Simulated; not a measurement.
# AlNi (Pm-3m): energy less the reference against volume, fitted and tested on a withheld row

The database entry behind the starting cell differs from later determinations by our own check (about 0.2 % short), so it need not match the best structure at ambient conditions.

System: AlNi (Pm-3m), 1 Al and 1 Ni in the cell. From the study “AlNi (Pm-3m): zone-centre modes under pressure”.

Method: DFT LDA, scalar-relativistic, plane waves, PAW; PAW set soft_1. Settings shared by all rows: cutoff 420 eV. The runs are without spin polarisation, although the cell has an odd electron count. The PAW files were made for PBE; the program adapts parts of them to the functional of the run, but their partial waves stay those of PBE, an approximation that was not tested in this session. Only the zone centre was solved, so an instability at another wavevector cannot show here.

Each row is one cell with its response, relaxed at fixed volume as far as symmetry leaves anything free; energies are extrapolated to zero smearing, and E0 is that at rest; shape and atoms are relaxed in each cell where symmetry leaves them free; all runs use 16×16×16 k points and Methfessel-Paxton smearing of 0.2 eV.

Computed values, one withheld:

| volume (Å³/atom) | energy less the reference (meV/atom) |
| --- | --- |
| 10.22 | 79.50 |
| 10.447 | 48.94 |
| 10.674 | 26.50 |
| 10.901 | 11.35 |
| 11.129 | ? |
| 11.242 | 0.67 |
| 11.356 | 0.00 |
| 11.583 | 2.54 |
| 11.81 | 9.82 |
| 12.037 | 21.36 |

**Question.** Choose a law, fit it, and give the withheld energy less the reference (volume = 11.129 Å³/atom).

**Law.** Energy against volume follows the Birch–Murnaghan form, which is a polynomial in the Eulerian strain: third order, a cubic in t = (V/11.242)^(−2/3) − 1. In symbols, E = c0 + c1 t + c2 t² + c3 t³, with energy less the reference in meV/atom.

**Fit.** Least squares on 9 rows gives c0 = 0.6674, c1 = 201.153, c2 = 15072.7 and c3 = 2724.86.

| volume (Å³/atom) | t | computed | fit | computed − fit |
| --- | --- | --- | --- | --- |
| 10.22 | 0.065602 | 79.50 | 79.500 | 0.000 |
| 10.447 | 0.05011 | 48.94 | 48.937 | 0.003 |
| 10.674 | 0.035168 | 26.50 | 26.502 | -0.002 |
| 10.901 | 0.020747 | 11.35 | 11.353 | -0.003 |
| 11.242 | 0 | 0.67 | 0.667 | 0.003 |
| 11.356 | -0.0067037 | 0.00 | -0.005 | 0.005 |
| 11.583 | -0.019724 | 2.54 | 2.543 | -0.003 |
| 11.81 | -0.032326 | 9.82 | 9.823 | -0.003 |
| 12.037 | -0.04453 | 21.36 | 21.358 | 0.002 |

The slope vanishes at t = -0.006685, so the minimum lies at V = 11.242 × (1 + t)^(−3/2) = 11.36 Å³/atom. There B = V d²E/dV² = (4/9)(1 + t)² (d²E/dt²) / V = 186 GPa.

**Prediction.** At volume = 11.129 Å³/atom, t = 0.0067577, so the law predicts 2.716 meV/atom. The computed value is 2.74 meV/atom, 0.024 above the prediction. The row lies between fitted rows, so this is an interpolation. The miss is 8.5 times the rms residual of the fit, 0.003.

Wall times in the study that this comes from, which may hold more runs than are used here (LDA, AlNi, 2 atoms, cutoff 420 eV), all on 4 threads of Arm Neoverse V1, shared host:

| run | k-mesh | runs | wall time |
| --- | --- | --- | --- |
| cell relaxation | 8×8×8 | 1 | 1.4 s |
| cell relaxation | 14×14×14 | 1 | 3 s |
| cell relaxation | 16×16×16 | 1 | 3.4 s |
| DFPT phonons | 16×16×16 | 10 | 8.6 to 9.6 s each |
| SCF | 16×16×16 | 9 | 0.97 to 1.1 s each |

[Hosts, paths, dates, database ids (printed as entryN), source tags and the programs' standing remarks are cut or masked in the printed files.]
